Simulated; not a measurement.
# ZnO (P6_3mc): the host for defect calculations

Aim: the runs on the perfect crystal ZnO (P6_3mc) that a defect calculation needs first.

Program: an electronic-structure code. Level of theory: plane-wave PAW DFT, r2SCAN; relaxation of the host's cell and atoms; PAW set soft_1, in the first sound run; inputs show where later runs differ. Results are calculated unless marked as measured.

## (1) Starting point

It takes space group P6_3mc (No. 186, hexagonal). Conventional cell: a = 3.237 Å, b = 3.237 Å, c = 5.222 Å, α = 90.00°, β = 90.00°, γ = 120.00°. Nearest to Zn lie 4 O at 1.97 to 1.98 Å. O has 4 Zn at 1.97 to 1.98 Å nearest. Farther neighbours and most contacts between anions are not listed.

## (2) Host cell relaxation

Lattice and positions are set free, within the symmetry that the program keeps.

Input file cell/input.yaml:

```yaml
crystal:
  lattice:
    - [3.237351, 0.0, 0.0]
    - [-1.6186755, 2.8036282, 0.0]
    - [0.0, 0.0, 5.2220613]
  atoms:
    - { symbol: Zn, position: [0.66666667, 0.33333333, 0.5005917] }
    - { symbol: Zn, position: [0.33333333, 0.66666667, 0.0005917] }
    - { symbol: O, position: [0.66666667, 0.33333333, 0.8797183] }
    - { symbol: O, position: [0.33333333, 0.66666667, 0.3797183] }
basis:
  ecutwfc: 500
  xc_grid: 2
hamiltonian:
  xc: r2scan
  pseudopotentials: { kind: paw, paw: { folder: soft_1 } }
kpoints:
  mp_grid: { grid: [10, 10, 6] }
scf:
  occupations: { method: fixed }
  max_iter: 100
relax:
  f_tol: 0.005
  max_steps: 60
  cell: {}
output:
  forces: true
  stress: true
checkpoint:
  write: "../cell.run"
  compress: false
  write_wavefunctions: false
  write_every: 100000
```

Run with:

```
$ dft run input.yaml --threads 32 --pin off --max-ram 84787MiB --backend cuda --events-out ev --progress --plain --runs-dir out --max-vram 78GiB
```

Numbers of over 12 decimals in the logs are rounded to 6 here.

What it wrote:

```text
[... repeated set-up lines and file paths are left out, and long positions are rounded to six places ...]
Engine: dft, aarch64-unknown-linux-gnu
Pseudopotentials: kind: paw
Pseudopotential: Zn, paw, valence charge 12, recommended cutoff 500 eV (meta_gga), soft_1/Zn.paw
Pseudopotential: O, paw, valence charge 6, recommended cutoff 500 eV (meta_gga), soft_1/O.paw
Functional definition: r2SCAN
  parameter k0 = 0.174
  parameter k1 = 0.065
  parameter a1 = 4.9479
  exchange = r2scan_x(k0 = k0, k1 = k1, a1 = a1)
  correlation = r2scan_c
[...]
Crystal: 4 atoms, lattice volume = 47.397 Å³
Basis set: ecut = 500 eV, 1177 PW (Γ), exchange–correlation on 48×48×80 points (8 copies of the dense FFT grid, shifted against one another)
Bands: 22, of which v1, the nominal top of the filled ones, is band 18 counted from 1 (17 counted from 0)
Symmetry: 12 space group operations
Space group: P63mc (ITA 186), of the structure as read, at distance tolerance 3.6e-5 Å
k-points: 56 of 600 (time reversal used)
Non-local potential: Zn, projectors of the file, l = 0: 2, l = 1: 2, l = 2: 3, l = 3: 1
Non-local potential: O, projectors of the file, l = 0: 2, l = 1: 2, l = 2: 1
PAW form: soft (Blöchl's): semilocal exchange-correlation on the pseudo side does not see the compensation charge
PAW frozen core: Zn, regenerated for the run's functional (the file was generated under x = pbe(κ = 0.804, μ = 0.219515), c = pbe(β = 0.066725))
PAW frozen core: O, regenerated for the run's functional (the file was generated under x = pbe(κ = 0.804, μ = 0.219515), c = pbe(β = 0.066725))
PAW one-centre angular grid: Zn, 590 points (default); XC on 160 Gauss nodes
PAW one-centre angular grid: O, 302 points (default); XC on 160 Gauss nodes
Initial density: superposition of atomic densities (chi_scale 0.1, normalization cell, long waves kept (reshape's long-wave potential 0.00 eV rms))
Initial wavefunctions: pseudopotential atomic-orbital guess
[...]
Functional: x = r2scan, c = r2scan; τ floored in thin density (d = 2e-4 eV/Å³)
SCF iter   1: F=—  HF=-7790.854318 eV  |Δ(HF+E_count)|=         —  Δρ=1.24e-1  dr2=3.83e0  dr2_τ=8.62e-2  Hψ=5795
preconditioner: auto → Resta (q_TF=auto, 2.606 Å⁻¹)  ε∞=5.7  [insulator: Δε(μ)=1.673 eV  Ē_g=14.865 eV  n_scr=22 (ndim 8)  ℏωp=32.4 eV  f_vac=0.000  ε∞_Penn≈5.7]
SCF iter   2: F=—  HF=-7789.894420 eV  |Δ(HF+E_count)|=   9.60e-1  Δρ=3.01e-2  dr2=3.59e-1  dr2_τ=1.73e-2  Hψ=2858
[...]
SCF iter   9: F=-7789.864603 eV  HF=-7789.864603 eV  |Δ(HF+E_count)|=   1.92e-7  Δρ=7.76e-6  dr2=2.11e-8  dr2_τ=1.17e-9  Hψ=5592
SCF 1 converged in 9 iterations: F = -7789.864603 eV  dr2 = 2.11e-8
  greatest PAW one-centre occupation: 0.987 electrons in one spin orbital (limit 2), on the Zn atom at site 1 (counted from 0), in its partial waves of l = 2
relax step   1: F+E_penalty+E_count = -7789.86460267 eV  Δ(F+E_penalty+E_count) = +0.000e0 eV  max|allowed force component| = 6.085e-3 eV/Å  Δτ_max = 0.0000 Å  P = -0.498 GPa  Ω = 47.397 Å³  (9 SCF iters, dr2 threshold 1.00e-7 eV, accepted)
[... the SCF cycles and remarks between the steps are left out from here to the last step ...]
relax step   2: F+E_penalty+E_count = -7789.86489065 eV  Δ(F+E_penalty+E_count) = -2.880e-4 eV  max|allowed force component| = 6.223e-3 eV/Å  Δτ_max = 0.0004 Å  P = -0.235 GPa  Ω = 47.313 Å³  energy of the carried Pulay correction = +8.119e-5 eV  (4 SCF iters, dr2 threshold 4.00e-7 eV, accepted)
relax step   3: F+E_penalty+E_count = -7789.86502876 eV  Δ(F+E_penalty+E_count) = -1.381e-4 eV  max|allowed force component| = 4.030e-3 eV/Å  Δτ_max = 0.0005 Å  P = +0.006 GPa  Ω = 47.236 Å³  energy of the carried Pulay correction = +1.552e-4 eV  (5 SCF iters, dr2 threshold 1.38e-7 eV, accepted)
[...]
iter 1 solved again at ethr=1.13e-7 eV; its pass at ethr=3.10e-3 eV (dr2=4.05e-5 eV) is discarded
SCF iter   1: F=—  HF=-7789.864732 eV  |Δ(HF+E_count)|=         —  Δρ=2.14e-5  dr2=8.55e-8  dr2_τ=2.85e-8  Hψ=9381
[...]
SCF iter   2: F=—  HF=-7789.864841 eV  |Δ(HF+E_count)|=   1.08e-4  Δρ=1.48e-5  dr2=3.94e-8  dr2_τ=2.81e-9  Hψ=2292
SCF iter   3: F=—  HF=-7789.864841 eV  |Δ(HF+E_count)|=   1.30e-9  Δρ=2.55e-6  dr2=1.34e-9  dr2_τ=4.12e-10  Hψ=1977
SCF iter   4: F=—  HF=-7789.864841 eV  |Δ(HF+E_count)|=   2.51e-9  Δρ=1.02e-6  dr2=3.87e-10  dr2_τ=4.37e-11  Hψ=2128
SCF iter   5: F=—  HF=-7789.864841 eV  |Δ(HF+E_count)|=  2.02e-10  Δρ=6.17e-7  dr2=1.36e-10  dr2_τ=5.83e-12  Hψ=2127
SCF iter   6: F=-7789.864841 eV  HF=-7789.864841 eV  |Δ(HF+E_count)|=  1.29e-10  Δρ=1.91e-7  dr2=1.95e-11  dr2_τ=6.31e-13  Hψ=7044
SCF 4 converged in 6 iterations: F = -7789.864841 eV  dr2 = 1.95e-11
relax step   4: F+E_penalty+E_count = -7789.86484074 eV  Δ(F+E_penalty+E_count) = +1.880e-4 eV  max|allowed force component| = 4.052e-3 eV/Å  Δτ_max = 0.0000 Å  P = +0.006 GPa  Ω = 47.236 Å³  stress off target by 2.33e-2 GPa  SCF on the basis re-selected at this cell (its energy is not comparable with the rows above)  (6 SCF iters)
basis re-selected at this cell: Δ(F+E_penalty+E_count) = +1.880e-4 eV, ΔP = -0.000 GPa vs the last step (what re-selecting the basis moved, of the pressure what is left beyond the Pulay correction that the steps carried, after the strain that the cell walked [...]
SCF converged after 6 iterations
Free energy (F): -7789.864841 eV
Harris-Foulkes:  -7789.864841 eV  (|F-HF|=1.82e-12)
Internal energy: -7789.864841 eV  (E = F + TS)
E sigma→0 (E₀):  -7789.864841 eV
Fermi energy:    6.918175 eV
--- Per-component energies (eV) ---
  E_band       = 47.846821
  E_kinetic    = 629.975706
  E_local      = -4446.295322  (includes V_loc(G=0)·N_el)
  E_nonlocal   = 1767.647354
  E_hartree    = 1676.904727
  E_xc         = -280.241608
  E_vxc        = -304.725094  (∫ρ·V_xc dr)
  E_paw        = -4167.118773  (= ΣΔE_a)
  E_vpaw       = -970.513409  (= ΣTr[D̂ρ^β])
  E_aug_tail   = 0.000657  (compensation charges beyond the density's cutoff)
  E_vtau       = 17.947538  (kinetic-family band-sum trace: ∫τ·v_τ [+ j·A + Jᵃ·Aᵃ] dr)
  E_ewald      = -2970.308465
  E_core_change = -0.429116  (= ΣΔE_core)
  E_smearing   = -0.000000  (= −TS)
  E_closure    = -0.000000  (closes the sum)
  Σ components = -7789.864841   (vs F -7789.864841, Δ=0.00e0)
--- Forces (eV/Å), atoms counted from 1 ---
  atom   1  Zn     0.00000000     0.00000000    -0.00369246
  atom   2  Zn     0.00000000    -0.00000000    -0.00369246
  atom   3  O      0.00000000    -0.00000000     0.00441084
  atom   4  O     -0.00000000     0.00000000     0.00441084
  max |Σ_I F_I| component: 1.44e-3 eV/Å
--- Stress (GPa, compression-positive) ---
       -0.002171      -0.000000      -0.000000
        0.000000      -0.002171      -0.000000
       -0.000000      -0.000000       0.023265
  P = ⅓ Tr σ = 0.0063 GPa (0.063 kbar)
--- Band table (eV; the first three rows and the last of 56) ---
  k-point 0: bands = ["-12.2228", "-11.5049", "1.0669", "1.0669", "1.1205", "1.1882", "1.2735", "1.2735", "2.3282", "2.3282", "2.5355", [... rest cut ...]
  k-point 1: bands = ["-12.1770", "-11.5556", "1.0685", "1.0720", "1.0748", "1.0748", "1.2529", "1.2529", "2.3470", "2.3470", "2.5274", [... rest cut ...]
--- Relaxed structure (3 steps of the walk, 3 accepted, 1 SCFs on fresh bases) ---
  F+E_penalty+E_count = -7789.86484074 eV   max|allowed force component| = 4.052e-3 eV/Å   (the final SCF, on the basis selected at the relaxed cell)
  cell:  # Å, volume = 47.2360 Å³
    - [3.234895, 0.0, 0]
    - [-1.617448, 2.801502, 0]
    - [0.0, 0, 5.212208]
  atoms:
    - { symbol: Zn, position: [0.666667, 0.333333, 0.500418] }
    - { symbol: Zn, position: [0.333333, 0.666667, 0.000418] }
    - { symbol: O, position: [0.666667, 0.333333, 0.879892] }
    - { symbol: O, position: [0.333333, 0.666667, 0.379892] }
```

Wall time 2.7 s (1 × NVIDIA GB200 with 32 threads of Arm Neoverse V2, shared host); peak memory 0.97 GiB.

Step by step:

```csv
step,energy less that of the first step (eV),largest force component (eV/Å),pressure (GPa),volume (Å³)
1,0.0000,0.0061,-0.50,47.40
2,-0.0003,0.0062,-0.23,47.31
3,-0.0004,0.0040,0.01,47.24
4*,-0.0002,0.0041,0.01,47.24
```

Relaxation steps marked * repeat the geometry before them on a plane-wave basis chosen anew for their cell, so energy and pressure can jump there.

The run keeps the 12 symmetry operations that it works with, so distortions that break them were not tested.

```csv
"conventional cell, symmetrised",before,after,change
a (Å),3.237,3.235,-0.1 %
b (Å),3.237,3.235,-0.1 %
c (Å),5.222,5.212,-0.2 %
volume (Å³/atom),11.85,11.81,-0.3 %
```

Final coordinates:

```xyz
4
Lattice="3.2349 0.0000 0.0000 -1.6174 2.8015 0.0000 0.0000 0.0000 5.2122" Properties=species:S:1:pos:R:3 pbc="T T T"
Zn    1.6175    0.9338    2.6083
Zn    0.0000    1.8677    0.0022
O     1.6175    0.9338    4.5862
O     0.0000    1.8677    1.9801
```

Numbers from this step:

- pressure: 0.006307 GPa

The cell shrank by 0.3 % in volume.

## (3) Dielectric tensors of the host

The response to a uniform electric field gives the electronic dielectric tensor.

This step: plane-wave PAW DFPT, PBEsol; dielectric tensors, Born charges and zone-centre modes of the host; PAW set soft_1.

Input file eps/input.yaml:

```yaml
crystal:
  lattice:
    - [3.2348953597, 0.0, 0.0]
    - [-1.6174476799, 2.8015015601, 0.0]
    - [0.0, 0.0, 5.2122082498]
  atoms:
    - { symbol: Zn, position: [0.6666666667, 0.3333333333, 0.5004175113] }
    - { symbol: Zn, position: [0.3333333333, 0.6666666667, 0.0004175113] }
    - { symbol: O, position: [0.6666666667, 0.3333333333, 0.8798924887] }
    - { symbol: O, position: [0.3333333333, 0.6666666667, 0.3798924887] }
basis:
  ecutwfc: 420
hamiltonian:
  xc: pbesol
  pseudopotentials: { kind: paw, paw: { folder: soft_1 }, xc_functional: pbe }
kpoints:
  mp_grid: { grid: [9, 9, 5] }
scf:
  occupations: { method: fixed }
  max_iter: 100
phonons:
  method: dfpt
  dielectric: true
  rigid_motions: translations
```

What it wrote:

```text
[...]
Crystal: 4 atoms, lattice volume = 47.236 Å³
Basis set: ecut = 420 eV, 941 PW (Γ), exchange–correlation on 48×48×72 points (8 copies of the dense FFT grid, shifted against one another)
Bands: 22, of which v1, the nominal top of the filled ones, is band 18 counted from 1 (17 counted from 0)
Symmetry: 12 space group operations
k-points: 115 of 405 (irreducible under 2 space group operations, time reversal used)
[...]
SCF iter   1: F=—  HF=-7685.185201 eV  |Δ(HF+E_count)|=         —  Δρ=1.10e-1  dr2=3.03e0  Hψ=11917
[...]
SCF iter   2: F=—  HF=-7684.362580 eV  |Δ(HF+E_count)|=   8.23e-1  Δρ=2.22e-2  dr2=2.12e-1  Hψ=5756
[...]
SCF iter  11: F=-7684.261888 eV  HF=-7684.261888 eV  |Δ(HF+E_count)|=  2.80e-10  Δρ=2.58e-7  dr2=2.54e-11  Hψ=15663
SCF 1 converged in 11 iterations: F = -7684.261888 eV  dr2 = 2.54e-11
[...]
the response reads at least the filled bands of the reference SCF and the lowest empty band at each k-point, and that SCF's band table does not vouch for those bands. The notice of the band table in this run's record says why
[...]
NSCF: frozen V_eff on 1 k-points
[...]
NSCF: frozen V_eff on 36 k-points, pencils in batches of 32, up to order 88
[...]
DFPT response loops at q = (0, 0, 0) (fractional): preconditioner auto → Resta (q_TF=auto, 2.608 Å⁻¹)  ε∞=9.3 (no band partly filled); β = 1.00, the filter's whole step (`scf.mixing.beta` (0.50) is not read by the response loops at its default; [...]
[...]
DFPT response loops at Γ: preconditioner auto → Resta (q_TF=auto, 2.608 Å⁻¹)  ε∞=9.3 (no band partly filled); β = 1.00, the filter's whole step (`scf.mixing.beta` (0.50) is not read by the response loops at its default; [...]
── the response to a field inside a basis, on 14×14×8 k-points: an SCF that follows is theirs, and a resumed run solves both again ──
[...]
Bands: 19, of which v1, the nominal top of the filled ones, is band 18 counted from 1 (17 counted from 0)
k-points: 224
[...]
Eigensolver: Dense (224 Hₖ)
SCF iter   1: F=—  HF=-7684.261032 eV  |Δ(HF+E_count)|=         —  Δρ=4.01e-4  dr2=1.54e-5
[...]
SCF iter   5: F=-7684.261030 eV  HF=-7684.261030 eV  |Δ(HF+E_count)|=   9.60e-8  Δρ=1.30e-5  dr2=3.27e-8
SCF 1 converged in 5 iterations: F = -7684.261030 eV  dr2 = 3.27e-8
[...]
WARN: field response: ε∞ stands inside a basis, on 14×14×8 points; [...]
SCF converged after 11 iterations
Free energy (F): -7684.261888 eV
[...]
Internal energy: -7684.261888 eV  (E = F + TS)
E sigma→0 (E₀):  -7684.261888 eV
Fermi energy:    7.140223 eV
[...]
--- Band table (eV; the first three rows and the last of 115) ---
[...]
--- Phonons (Γ-DFPT): 4 representative perturbations + reference (Σ response iterations 24) ---
  k mesh reduced under 2 symmetry operations, with k and −k counted as one. Each operation leaves every solved perturbation unchanged. A smaller set is not considered because the run solves the response to a homogeneous field
  ASR residual: 2.055e-4 → 0.000e0 eV/Å²; symmetrization residual: 2.175e-9 eV/Å²
  ASR residual per site (eV/Å²): 8.71e-5 8.71e-5 2.05e-4 2.05e-4
  Γ frequencies (cm⁻¹): 0.00 0.00 0.00 88.84 88.84 250.56 366.77 387.32 387.32 419.01 419.01 528.47
  ε∞ (high-frequency dielectric tensor):
        5.303922     0.000000    -0.000000
        0.000000     5.303922     0.000000
       -0.000000     0.000000     5.342954
  ε⁰ (static dielectric tensor: ions relaxed, cell fixed):
       10.108048     0.000000    -0.000000
        0.000000    10.108048    -0.000000
       -0.000000    -0.000000    10.971661
  ε⁰ − ε∞ (ionic part):
        4.804126    -0.000000    -0.000000
       -0.000000     4.804126    -0.000000
       -0.000000    -0.000000     5.628707
  softest optical mode at Γ: 88.84 cm⁻¹; the repairs (sum rule, projections) moved no ω² at Γ by more than (1.87 cm⁻¹)²
  Born effective charges Z* (e; rows j = field, columns β = displacement):
    site 0:
         2.10864   -0.00000   -0.00000
         0.00000    2.10864    0.00000
        -0.00000    0.00000    2.16135
    site 1:
         2.10864   -0.00000   -0.00000
         0.00000    2.10864   -0.00000
        -0.00000   -0.00000    2.16135
    site 2:
        -2.10864    0.00000    0.00000
        -0.00000   -2.10864   -0.00000
         0.00000    0.00000   -2.16135
    site 3:
        -2.10864    0.00000    0.00000
        -0.00000   -2.10864   -0.00000
         0.00000   -0.00000   -2.16135
  Z* charge neutrality: 1.723e-3 e pre-enforcement
  solved inside a basis spanned on kpoints, on 14×14×8 k-points transformed towards the longest dipole: ε∞ is read to err by 1.7e-2, Z* by 1.3e-2 e (field_mesh: kpoints solves on kpoints); Z* is corrected for what the basis lacks
  optical modes at Γ without the LO–TO term, one row a degenerate level:
      ω (cm⁻¹)  modes    IR ((D/Å)²/amu)
         88.84      2             0.0000
        250.56      1             0.0000
        366.77      1            16.7694
        387.32      2            31.9230
        419.01      2             0.0000
        528.47      1             0.0000
  optical modes at Γ + LO–TO along q̂ = [1.0000, 0.0000, 0.0000]:
      ω (cm⁻¹)  modes    IR ((D/Å)²/amu)
         88.84      2             0.0000
        250.56      1             0.0000
        366.77      1            16.7694
        387.32      1            15.9615
        419.01      2             0.0000
        528.47      1             0.0000
        534.70      1            15.9615
  optical modes at Γ + LO–TO along q̂ = [0.0000, 1.0000, 0.0000]:
      ω (cm⁻¹)  modes    IR ((D/Å)²/amu)
         88.84      2             0.0000
        250.56      1             0.0000
        366.77      1            16.7694
        387.32      1            15.9615
        419.01      2             0.0000
        528.47      1             0.0000
        534.70      1            15.9615
  optical modes at Γ + LO–TO along q̂ = [0.0000, 0.0000, 1.0000]:
      ω (cm⁻¹)  modes    IR ((D/Å)²/amu)
         88.84      2             0.0000
        250.56      1             0.0000
        387.32      2            31.9230
        419.01      2             0.0000
        525.58      1            16.7694
        528.47      1             0.0000
```

The job ended after 11 s (1 × NVIDIA GB200 with 32 threads; peak memory 2.3 GiB).

In the SCF lines HF is the Harris–Foulkes energy and dr2 the Hartree energy of the density residual, in eV; the loop may stop once dr2 is under the threshold and the program's other checks hold. Hψ counts applications of the Hamiltonian.

Electronic dielectric tensor:

```
5.30 0.00 0.00
0.00 5.30 0.00
0.00 0.00 5.34
```

Static dielectric tensor:

```
10.11  0.00  0.00
 0.00 10.11  0.00
 0.00  0.00 10.97
```

The principal values of the electronic dielectric tensor are 5.30, 5.30 and 5.34. The principal values of the static dielectric tensor are 10.11, 10.11 and 10.97.

(Part 1 of 3 ends here.)

[Logs are printed without paths, hosts, clocks, repeated set-up lines and the standing remarks that a program may print on its own settings, such as how far it seeks lower states.]

[Hosts, paths, dates, database ids (printed as entryN), source tags and the programs' standing remarks are cut or masked in the printed files.]

[Runs of the host that timed out are not shown.]

[For some hosts the program warned that the k-mesh of the response run may be too coarse for force constants and the static dielectric constant; such warnings are not always shown.]
